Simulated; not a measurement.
# One crystal, many levels of theory: MoS2 (P-6m2)

Aim: the gap of MoS2 (P-6m2) at several levels of theory on one structure, with the time that each takes.

Main program and level: unnamed code; density functionals, hybrids and G0W0, plane waves, PAW.

### Step 1. The starting structure

The structure is hexagonal, space group P-6m2 (No. 187). Conventional cell: a = 3.184 Å, b = 3.184 Å, c = 28.387 Å, α = 90.00°, β = 90.00°, γ = 120.00°. Mo has 6 S at 2.41 Å nearest. Nearest to Mo lie 6 S at 2.41 Å. Nearest to S lie 3 Mo at 2.41 Å. Nearest to S lie 3 Mo at 2.41 Å. Farther neighbours and most contacts between anions are not listed.

The cell and positions are those that the Materials Project relaxed with its own functionals (PBE, PBE+U or r2SCAN), kept fixed. This is not the form that MoS2 usually takes at ambient conditions. At the settings of the band run the largest force is still 0.39 eV/Å.

### Step 2. LDA on the 12×12×2 mesh

The cheap functional maps the bands first; the places of the edges decide which points the dearer methods must see.

This step: DFT, LDA, plane waves, PAW; PAW set soft_1.

input.yaml reads:

```yaml
crystal:
  lattice:
    - [3.1840155185, 0.0, 0.0]
    - [-1.5920077592, 2.757438325, 0.0]
    - [0.0, 0.0, 28.3873198]
  atoms:
    - { symbol: Mo, position: [0.66666667, 0.33333333, 0.0] }
    - { symbol: Mo, position: [0.33333333, 0.66666667, 0.77183523] }
    - { symbol: Mo, position: [0.33333333, 0.66666667, 0.22816477] }
    - { symbol: S, position: [0.33333333, 0.66666667, 0.05466588] }
    - { symbol: S, position: [0.66666667, 0.33333333, 0.82650691] }
    - { symbol: S, position: [0.66666667, 0.33333333, 0.28281249] }
    - { symbol: S, position: [0.33333333, 0.66666667, 0.94533412] }
    - { symbol: S, position: [0.66666667, 0.33333333, 0.71718751] }
    - { symbol: S, position: [0.66666667, 0.33333333, 0.17349309] }
kpoints:
  mp_grid: { grid: [12, 12, 2] }
  band_path:
    path:
      - [[0.0, 0.0, 0.0], [0.5, 0.0, 0.0], [0.33333333, 0.33333333, 0.0], [0.0, 0.0, 0.0], [0.0, 0.0, 0.5], [0.5, 0.0, 0.5], [0.33333333, 0.33333333, 0.5], [0.0, 0.0, 0.5]]
      - [[0.5, 0.0, 0.5], [0.5, 0.0, 0.0]]
      - [[0.33333333, 0.33333333, 0.5], [0.33333333, 0.33333333, 0.0]]
    npoints: 10
hamiltonian:
  xc: lda
  pseudopotentials: { kind: paw, paw: { folder: soft_1 }, xc_functional: pbe }
scf:
  occupations: { method: fermi_dirac, width: 0.02 }
  n_extra_bands: 7
output:
  eigenvalues: true
  forces: true
  stress: true
  write_density: true
  write_potential: true
  elf: true
  volumetric_format: npy
```

On the command line:

```
$ dft run input.yaml --threads 3 --pin off --max-ram 92160MiB --backend cuda --events-out ev --progress --plain --runs-dir out --devices 1 --max-vram 13GiB
```

Numbers of over 12 decimals in the logs are rounded to 6 here.

Output:

```text
scf.n_extra_bands = 7 over 39 filled bands (N_el = 78.0): the run solves 46 bands
GPUs: using 1 of 1 available (devices: 1).
Engine: dft, x86_64-unknown-linux-gnu
Pseudopotentials: kind: paw
Pseudopotential: Mo, paw, valence charge 14, recommended cutoff 420 eV (normal), soft_1/Mo.paw
Pseudopotential: S, paw, valence charge 6, recommended cutoff 420 eV (normal), soft_1/S.paw
Functional definition: SPW92
  exchange = slater_x
  correlation = pw_c
device memory: the entry about to start is reckoned to put 5.3 GiB on a device that reports 43.9 GiB free (of which the cap on the GPU budget leaves the run 13.0 GiB)
GPU FFT provider: cuFFT
GPU libraries: cuBLAS 13.8.2, cuFFT 12.4.0, cuSOLVER 12.3.4
Crystal: 9 atoms, lattice volume = 249.233 Å³
Basis set: ecut = 420 eV, 4895 PW (Γ)
Bands: 46, of which v1, the nominal top of the filled ones, is band 39 counted from 1 (38 counted from 0)
Symmetry: 12 space group operations
Space group: P-6m2 (ITA 187), of the structure as read, at distance tolerance 6.3e-5 Å
k-points: 38 of 288 (time reversal used)
Non-local potential: Mo, projectors of the file, l = 0: 3, l = 1: 2, l = 2: 2, l = 3: 1
Non-local potential: S, projectors of the file, l = 0: 2, l = 1: 2, l = 2: 1
PAW form: soft (Blöchl's): semilocal exchange-correlation on the pseudo side does not see the compensation charge
PAW frozen core: Mo, regenerated for the run's functional, and the local potential with it (the file was generated under x = pbe(κ = 0.804, μ = 0.219515), c = pbe(β = 0.066725))
PAW frozen core: S, regenerated for the run's functional, and the local potential with it (the file was generated under x = pbe(κ = 0.804, μ = 0.219515), c = pbe(β = 0.066725))
PAW one-centre angular grid: Mo, 590 points (default); XC on 64 Gauss nodes
PAW one-centre angular grid: S, 110 points (default); XC on 64 Gauss nodes
Initial density: superposition of atomic densities (neutral atoms: chi_scale 0, normalization atom)
Initial wavefunctions: pseudopotential atomic-orbital guess
GPU buffer pool allocated for 110592 grid points (all kernels)
GPU transforms: local potential and band sums: pruned to the plane-wave sphere, on 24×24×192
Functional: x = slater, c = lda
SCF iter   1: F=—  HF=-19759.008303 eV  |F-HF|=—  |Δ(HF+E_count)|=         —  Δρ=7.09e-2  dr2=1.90e1  ethr=3.10e-3  ⟨swp⟩=8.5  Hψ=9164  notcnv=0
preconditioner: auto → Resta (q_TF=auto, 2.248 Å⁻¹)  ε∞=5.2  [insulator: Δε(μ)=1.176 eV  Ē_g=8.425 eV  σ=0.020 eV  W_gap=1.00  n_scr=20 (ndim 8)  ℏωp=17.3 eV  f_vac=0.320  D(μ)=0.00/eV (n_scr^D=0)  ε∞_Penn≈5.2  vacuum switching on, ρ_ref=5.1e-3 e/Å³]
SCF iter   2: F=—  HF=-19755.280769 eV  |F-HF|=—  |Δ(HF+E_count)|=    3.73e0  Δρ=2.83e-2  dr2=5.23e0  ethr=3.10e-3  ⟨swp⟩=4.0  Hψ=4422  notcnv=0  defer=54
SCF iter   3: F=—  HF=-19754.613550 eV  |F-HF|=—  |Δ(HF+E_count)|=   6.67e-1  Δρ=1.48e-2  dr2=5.31e-1  ethr=3.10e-3  ⟨swp⟩=3.1  Hψ=2995  notcnv=0  defer=46
SCF iter   4: F=—  HF=-19754.452928 eV  |F-HF|=—  |Δ(HF+E_count)|=   1.61e-1  Δρ=3.04e-3  dr2=5.36e-2  ethr=6.81e-4  ⟨swp⟩=3.0  Hψ=3401  notcnv=0  defer=46
SCF iter   5: F=—  HF=-19754.446552 eV  |F-HF|=—  |Δ(HF+E_count)|=   6.38e-3  Δρ=1.00e-3  dr2=4.57e-3  ethr=6.87e-5  ⟨swp⟩=3.2  Hψ=3134  notcnv=0  defer=46
SCF iter   6: F=—  HF=-19754.446217 eV  |F-HF|=—  |Δ(HF+E_count)|=   3.35e-4  Δρ=2.83e-4  dr2=6.18e-4  ethr=5.85e-6  ⟨swp⟩=2.7  Hψ=2748  notcnv=0  defer=46
SCF iter   7: F=—  HF=-19754.446115 eV  |F-HF|=—  |Δ(HF+E_count)|=   1.03e-4  Δρ=2.97e-4  dr2=5.89e-4  ethr=7.92e-7  ⟨swp⟩=2.3  Hψ=3045  notcnv=0  defer=46
SCF iter   8: F=—  HF=-19754.446110 eV  |F-HF|=—  |Δ(HF+E_count)|=   4.28e-6  Δρ=1.47e-4  dr2=1.32e-4  ethr=7.56e-7  ⟨swp⟩=2.1  Hψ=1978  notcnv=0  defer=46
SCF iter   9: F=—  HF=-19754.446053 eV  |F-HF|=—  |Δ(HF+E_count)|=   5.76e-5  Δρ=4.92e-5  dr2=1.65e-5  ethr=1.69e-7  ⟨swp⟩=2.0  Hψ=2344  notcnv=0  defer=46
SCF iter  10: F=—  HF=-19754.446312 eV  |F-HF|=—  |Δ(HF+E_count)|=   2.60e-4  Δρ=1.12e-5  dr2=1.09e-6  ethr=2.11e-8  ⟨swp⟩=2.2  Hψ=2707  notcnv=0  defer=46
SCF iter  11: F=-19754.446312 eV  HF=-19754.446312 eV  |F-HF|=1.36e-8  |Δ(HF+E_count)|=   3.31e-8  Δρ=3.31e-6  dr2=4.97e-8  ethr=1.28e-10  ⟨swp⟩=21.3  Hψ=23115  notcnv=0
SCF 1 converged in 11 iterations: F = -19754.446312 eV  dr2 = 4.97e-8
[...]
device memory: the entry about to start is reckoned to put 4.2 GiB on a device that reports 39.3 GiB free (of which the cap on the GPU budget leaves the run 13.0 GiB)
NSCF: frozen V_eff on 93 k-points
WARN: The output density's exchange-correlation potential varies sharply where the density is thin. Do not read a vacuum level from v_tot or v_xc, or from such a field of the output density. On a cell that repeats whose density bears no net charge and no dipole along the vacuum's axis use v_es (v_loc + v_h of the components); under efield.dipole_correction with no amplitude use v_es + v_field, which holds any externa [...]
SCF converged after 11 iterations
Free energy (F): -19754.446312 eV
Harris-Foulkes:  -19754.446312 eV  (|F-HF|=1.36e-8)
Internal energy: -19754.446312 eV  (E = F + TS)
E sigma→0 (E₀):  -19754.446312 eV
Fermi energy:    5.267862 eV
--- Per-component energies (eV) ---
  E_band       = -931.348356
  E_kinetic    = 1902.961406
  E_local      = -40637.461171  (includes V_loc(G=0)·N_el)
  E_nonlocal   = 672.245303
  E_hartree    = 19418.150082
  E_xc         = -1054.851257
  E_vxc        = -1155.776373  (∫ρ·V_xc dr)
  E_paw        = -12760.058560  (= ΣΔE_a)
  E_vpaw       = -549.613492  (= ΣTr[D̂ρ^β])
  E_aug_tail   = 0.000116  (compensation charges beyond the density's cutoff)
  E_ewald      = 12702.230137
  E_core_change = 2.337633  (= ΣΔE_core)
  E_smearing   = -0.000000  (= −TS)
  E_closure    = -0.000000  (closes the sum)
  Σ components = -19754.446312   (vs F -19754.446312, Δ=0.00e0)
--- Forces (eV/Å), atoms counted from 1 ---
  atom   1  Mo    -0.00000000     0.00000000     0.00000000
  atom   2  Mo     0.00000000    -0.00000000     0.00210172
  atom   3  Mo     0.00000000    -0.00000000    -0.00210172
  atom   4  S      0.00000000     0.00000000    -0.30778515
  atom   5  S     -0.00000000    -0.00000000    -0.30800947
  atom   6  S     -0.00000000    -0.00000000    -0.39481428
  atom   7  S      0.00000000     0.00000000     0.30778515
  atom   8  S     -0.00000000    -0.00000000     0.39481428
  atom   9  S     -0.00000000    -0.00000000     0.30800947
  max |Σ_I F_I| component: 8.56e-17 eV/Å
--- Stress (GPa, compression-positive) ---
       -4.365400       0.000000       0.000000
        0.000000      -4.365400       0.000000
        0.000000       0.000000      -2.757301
  P = ⅓ Tr σ = -3.8294 GPa (-38.294 kbar)
--- Band table (eV; the first three rows and the last of 38) ---
  k-point 0: bands = [... 35 lower, 3.0797, 4.0350, 4.4297, 4.7122, 6.9955, 6.9955, 7.0016, 7.0016, ... 3 higher]
  k-point 1: bands = [... 35 lower, 3.0797, 4.0350, 4.4297, 4.7122, 6.9955, 6.9955, 7.0016, 7.0016, ... 3 higher]
  k-point 2: bands = [... 35 lower, 3.3966, 4.0198, 4.3589, 4.5778, 6.8524, 6.8623, 6.8775, 6.9875, ... 3 higher]
  k-point 37: bands = [... 35 lower, 2.1920, 4.1621, 4.1979, 4.2322, 5.8588, 5.8596, 5.8598, 7.0270, ... 3 higher]
```

Run time: 15 s. Hardware: 1 × NVIDIA H100 80GB HBM3 (shared by 6 runs) with 3 threads of AMD EPYC 7R13 (Zen 3), shared host; peak memory 1.1 GiB; 22 s of CPU time.

Numbers from this step:

```yaml
pressure: -3.829 GPa
filled_bands: 39
gap: 1.147 eV
valence_top_at: Γ
conduction_bottom_at: K
least_direct_gap: 1.627 eV
```

The gap is indirect, with the least direct gap 0.48 eV higher.

### Step 3. LDA+SOC on the 12×12×2 mesh

The many-body steps leave out spin-orbit coupling, so its effect is taken from a two-component run, with twice the bands.

This step: DFT, LDA with spin-orbit coupling, plane waves, PAW; PAW set soft_1.

input.yaml, the sections that differ from step 2:

```yaml
kpoints:
  mp_grid: { grid: [12, 12, 2] }
  band_path:
    path:
      - [0.0, 0.0, 0.0]
      - [0.5, 0.0, 0.0]
      - [0.33333333, 0.33333333, 0.0]
      - [0.0, 0.0, 0.5]
      - [0.5, 0.0, 0.5]
      - [0.33333333, 0.33333333, 0.5]
    npoints: 1
hamiltonian:
  xc: lda
  pseudopotentials: { kind: paw_fr, paw: { folder: soft_1 }, xc_functional: pbe }
scf:
  occupations: { method: fermi_dirac, width: 0.02 }
  n_extra_bands: 14
magnetization:
  noncollinear: true
  spin_orbit: true
# crystal, output: as in step 2
```

Output:

```text
[...]
GPUs: using 1 of 1 available (devices: 1).
[...]
non-collinear run that drives no moment, with spin-orbit: no starting moment large enough to seed its density (crystal.atoms[].spin), no starting occupations that ask for one, no magnetisation constraint and no magnetic field, so the semilocal B_xc is pinned to zero
[...]
GPU FFT provider: cuFFT
GPU libraries: cuBLAS 13.8.2, cuFFT 12.4.0, cuSOLVER 12.3.4
Crystal: 9 atoms, lattice volume = 249.233 Å³
Basis set: ecut = 420 eV, 4895 PW (Γ)
Bands: 92, of which v1, the nominal top of the filled ones, is band 78 counted from 1 (77 counted from 0)
Symmetry: 12 space group operations + 12 with time reversal
[...]
k-points: 38 of 288 (time reversal used)
Projection manifold: j_resolved (fully-relativistic pseudo-atomic orbitals)
[...]
atom   5  S     -0.00000000    -0.00000000    -0.30697392
  atom   6  S      0.00000000    -0.00000000    -0.39381121
  atom   7  S     -0.00000000     0.00000000     0.30677295
  atom   8  S      0.00000000    -0.00000000     0.39381121
  atom   9  S     -0.00000000    -0.00000000     0.30697392
  max |Σ_I F_I| component: 5.55e-17 eV/Å
--- Stress (GPa, compression-positive) ---
       -4.361428       0.000000       0.000000
        0.000000      -4.361428       0.000000
        0.000000       0.000000      -2.751558
  P = ⅓ Tr σ = -3.8248 GPa (-38.248 kbar)
--- Band table (eV; the first three rows and the last of 38) ---
  k-point 0: bands = [... 74 lower, 4.4343, 4.4343, 4.7168, 4.7168, 6.9533, 6.9533, 6.9596, 6.9596, ... 10 higher]
  k-point 1: bands = [... 74 lower, 4.4343, 4.4343, 4.7168, 4.7168, 6.9533, 6.9533, 6.9596, 6.9596, ... 10 higher]
  k-point 2: bands = [... 74 lower, 4.3629, 4.3629, 4.5819, 4.5819, 6.8449, 6.8449, 6.8555, 6.8555, ... 10 higher]
  k-point 37: bands = [... 74 lower, 4.1253, 4.2749, 4.2794, 4.2843, 5.8564, 5.8574, 5.8575, 5.8594, ... 10 higher]
[key lines of the parts left out:]
SCF converged after 12 iterations
Magnetization: |M| = 0.0000 μB,  M = (+0.0000, +0.0000, +0.0000) μB
Free energy (F): -19757.859509 eV
Fermi energy:    5.269726 eV
```

Wall time 23 s (1 × NVIDIA H100 80GB HBM3 (shared by 6 runs) with 3 threads); peak memory 1.6 GiB.

This step gave:

```
pressure             : -3.825 GPa
gap                  : 1.140 eV
valence top at       : Γ
conduction bottom at : K
least direct gap     : 1.572 eV
```

The gap stands −0.01 eV against LDA.

### Step 4. r2SCAN on the 12×12×2 mesh

r2SCAN sits between gradient functionals and hybrids in what it does to gaps, at little more than semilocal cost.

This step: DFT, r2SCAN, plane waves, PAW; PAW set soft_1.

Changes to input.yaml since step 3:

```diff
@@ -27,10 +27,7 @@
 hamiltonian:
-  xc: lda
-  pseudopotentials: { kind: paw_fr, paw: { folder: soft_1 }, xc_functional: pbe }
+  xc: r2scan
+  pseudopotentials: { kind: paw, paw: { folder: soft_1 } }
 scf:
-  occupations: { method: fermi_dirac, width: 0.02 }
-  n_extra_bands: 14
-magnetization:
-  noncollinear: true
-  spin_orbit: true
+  occupations: { method: fixed }
+  n_extra_bands: 7
 output:
@@ -39,5 +36 @@
   stress: true
-  write_density: true
-  write_potential: true
-  elf: true
-  volumetric_format: npy
```

Output:

```text
[...]
GPUs: using 1 of 1 available (devices: 1).
[...]
GPU FFT provider: cuFFT
GPU libraries: cuBLAS 13.8.2, cuFFT 12.4.0, cuSOLVER 12.3.4
Crystal: 9 atoms, lattice volume = 249.233 Å³
Basis set: ecut = 500 eV, 6325 PW (Γ), exchange–correlation on 96×96×864 points (64 copies of the dense FFT grid, shifted against one another)
[...]
k-point 0: bands = [... 35 lower, 3.0406, 4.1436, 4.5146, 4.7967, 7.2467, 7.2467, 7.2540, 7.2540, ... 3 higher]
  k-point 1: bands = [... 35 lower, 3.0406, 4.1436, 4.5146, 4.7967, 7.2467, 7.2467, 7.2540, 7.2540, ... 3 higher]
  k-point 2: bands = [... 35 lower, 3.3639, 4.1191, 4.4360, 4.6580, 7.1322, 7.1428, 7.1566, 7.2355, ... 3 higher]
  k-point 37: bands = [... 35 lower, 2.0845, 4.2463, 4.2793, 4.3097, 6.0438, 6.0451, 6.0453, 7.3600, ... 3 higher]
[key lines of the parts left out:]
SCF converged after 11 iterations
Free energy (F): -20346.519668 eV
Fermi energy:    4.796709 eV
P = ⅓ Tr σ = 0.0831 GPa (0.831 kbar)
```

It took 11 s on 1 × NVIDIA H100 80GB HBM3 (shared by 6 runs) with 3 threads; peak memory 1.3 GiB.

This step gave:

```yaml
pressure: 0.08309 GPa
gap: 1.247 eV
valence_top_at: Γ
conduction_bottom_at: K
least_direct_gap: 1.734 eV
```

The gap stands +0.10 eV against LDA.

### Step 5. HSE06 on the 6×6×1 mesh

The screened hybrid is the usual rung above semilocal functionals: a quarter of exact exchange, cut off beyond a few ångström.

This step: DFT, HSE06, plane waves, PAW; PAW set soft_1.

Changes to input.yaml since step 4:

```diff
@@ -16,3 +16,3 @@
 kpoints:
-  mp_grid: { grid: [12, 12, 2] }
+  mp_grid: { grid: [6, 6, 1] }
   band_path:
@@ -27,3 +27,3 @@
 hamiltonian:
-  xc: r2scan
+  xc: hse06
   pseudopotentials: { kind: paw, paw: { folder: soft_1 } }
@@ -34,3 +34 @@
   eigenvalues: true
-  forces: true
-  stress: true
```

Output:

```text
[...]
GPUs: using 1 of 1 available (devices: 1).
[...]
davidson cushion auto → on  (no smearing: the cushion is to keep the highest requested band from converging to the state above it; pin scf.eigensolver.cushion to override)
[...]
GPU FFT provider: cuFFT
GPU libraries: cuBLAS 13.8.2, cuFFT 12.4.0, cuSOLVER 12.3.4
Crystal: 9 atoms, lattice volume = 249.233 Å³
Basis set: ecut = 420 eV, 4895 PW (Γ)
[...]
E sigma→0 (E₀):  -20297.538174 eV
Fermi energy:    4.515812 eV
[...]
--- Band table (eV; the first three rows and the last of 7) ---
  k-point 0: bands = [... 35 lower, 2.6204, 3.8304, 4.2178, 4.5158, 7.5658, 7.5658, 7.5741, 7.5741, ... 3 higher]
  k-point 1: bands = [... 35 lower, 3.0348, 3.6130, 3.7828, 3.8873, 6.9476, 7.0862, 7.2608, 7.3547, ... 3 higher]
  k-point 2: bands = [... 35 lower, 2.4119, 2.8898, 2.9534, 2.9997, 6.8957, 6.8965, 6.9296, 6.9597, ... 3 higher]
  k-point 6: bands = [... 35 lower, 1.5864, 4.0229, 4.0577, 4.0906, 6.1729, 6.1743, 6.1745, 7.7015, ... 3 higher]
[key lines of the parts left out:]
Free energy (F): -20297.538174 eV
```

Run time: 33 s. Hardware: 1 × NVIDIA H100 80GB HBM3 (shared by 6 runs) with 3 threads; peak memory 1.5 GiB.

Numbers from this step:

| Property | Result |
| --- | --- |
| gap | 1.657 eV |
| valence top at | Γ |
| conduction bottom at | K |
| least direct gap | 2.082 eV |

The gap stands +0.51 eV against LDA.

### Step 6. PBE0 on the 6×6×1 mesh

PBE0 keeps its quarter of exact exchange at all distances, which suits crystals with ε∞ near 4 best.

This step: DFT, PBE0, plane waves, PAW; PAW set soft_1.

Changes to input.yaml since step 5:

```diff
@@ -27,3 +27,3 @@
 hamiltonian:
-  xc: hse06
+  xc: pbe0
   pseudopotentials: { kind: paw, paw: { folder: soft_1 } }
@@ -34 +34,5 @@
   eigenvalues: true
+  write_density: true
+  write_potential: true
+  elf: true
+  volumetric_format: npy
```

Output:

```text
[...]
GPUs: using 1 of 1 available (devices: 1).
[...]
GPU FFT provider: cuFFT
GPU libraries: cuBLAS 13.8.2, cuFFT 12.4.0, cuSOLVER 12.3.4
Crystal: 9 atoms, lattice volume = 249.233 Å³
Basis set: ecut = 420 eV, 4895 PW (Γ)
Bands: 46, of which v1, the nominal top of the filled ones, is band 39 counted from 1 (38 counted from 0)
Symmetry: 12 space group operations
[...]
k-points: 7 of 36 (time reversal used)
[...]
E sigma→0 (E₀):  -20297.479105 eV
Fermi energy:    4.170148 eV
[...]
--- Band table (eV; the first three rows and the last of 7) ---
  k-point 0: bands = [... 35 lower, 2.2389, 3.4603, 3.8621, 4.1701, 7.9208, 7.9208, 7.9301, 7.9301, ... 3 higher]
  k-point 1: bands = [... 35 lower, 2.6662, 3.2449, 3.4211, 3.5294, 7.3003, 7.4418, 7.6181, 7.7082, ... 3 higher]
  k-point 2: bands = [... 35 lower, 2.0327, 2.5082, 2.5734, 2.6207, 7.2467, 7.2557, 7.2803, 7.3110, ... 3 higher]
  k-point 6: bands = [... 35 lower, 1.1959, 3.6771, 3.7139, 3.7488, 6.4919, 6.4932, 6.4934, 8.0579, ... 3 higher]
[key lines of the parts left out:]
Free energy (F): -20297.479105 eV
```

It took 41 s on 1 × NVIDIA H100 80GB HBM3 (shared by 6 runs) with 3 threads; peak memory 1.5 GiB.

Numbers from this step:

| Property | Result |
| --- | --- |
| gap | 2.322 eV |
| valence top at | Γ |
| conduction bottom at | K |
| least direct gap | 2.743 eV |

The gap stands +1.18 eV against LDA.

(Part 1 of 2 ends here.)

[Paths, hosts, dates, memory and timing lines, banners, echoed tables and standing remarks are left out of the program output.]

[Logs are printed without paths, hosts, clocks, repeated set-up lines and the standing remarks that a program may print on its own settings, such as how far it seeks lower states.]

[Runs of the session that timed out or met a known fault of the program may be left out.]

[Cells called generated may have been cut or substituted from an entry of the Crystallography Open Database or the Materials Project.]

[Hosts, paths, dates, database ids (printed as entryN), source tags and the programs' standing remarks are cut or masked in the printed files.]
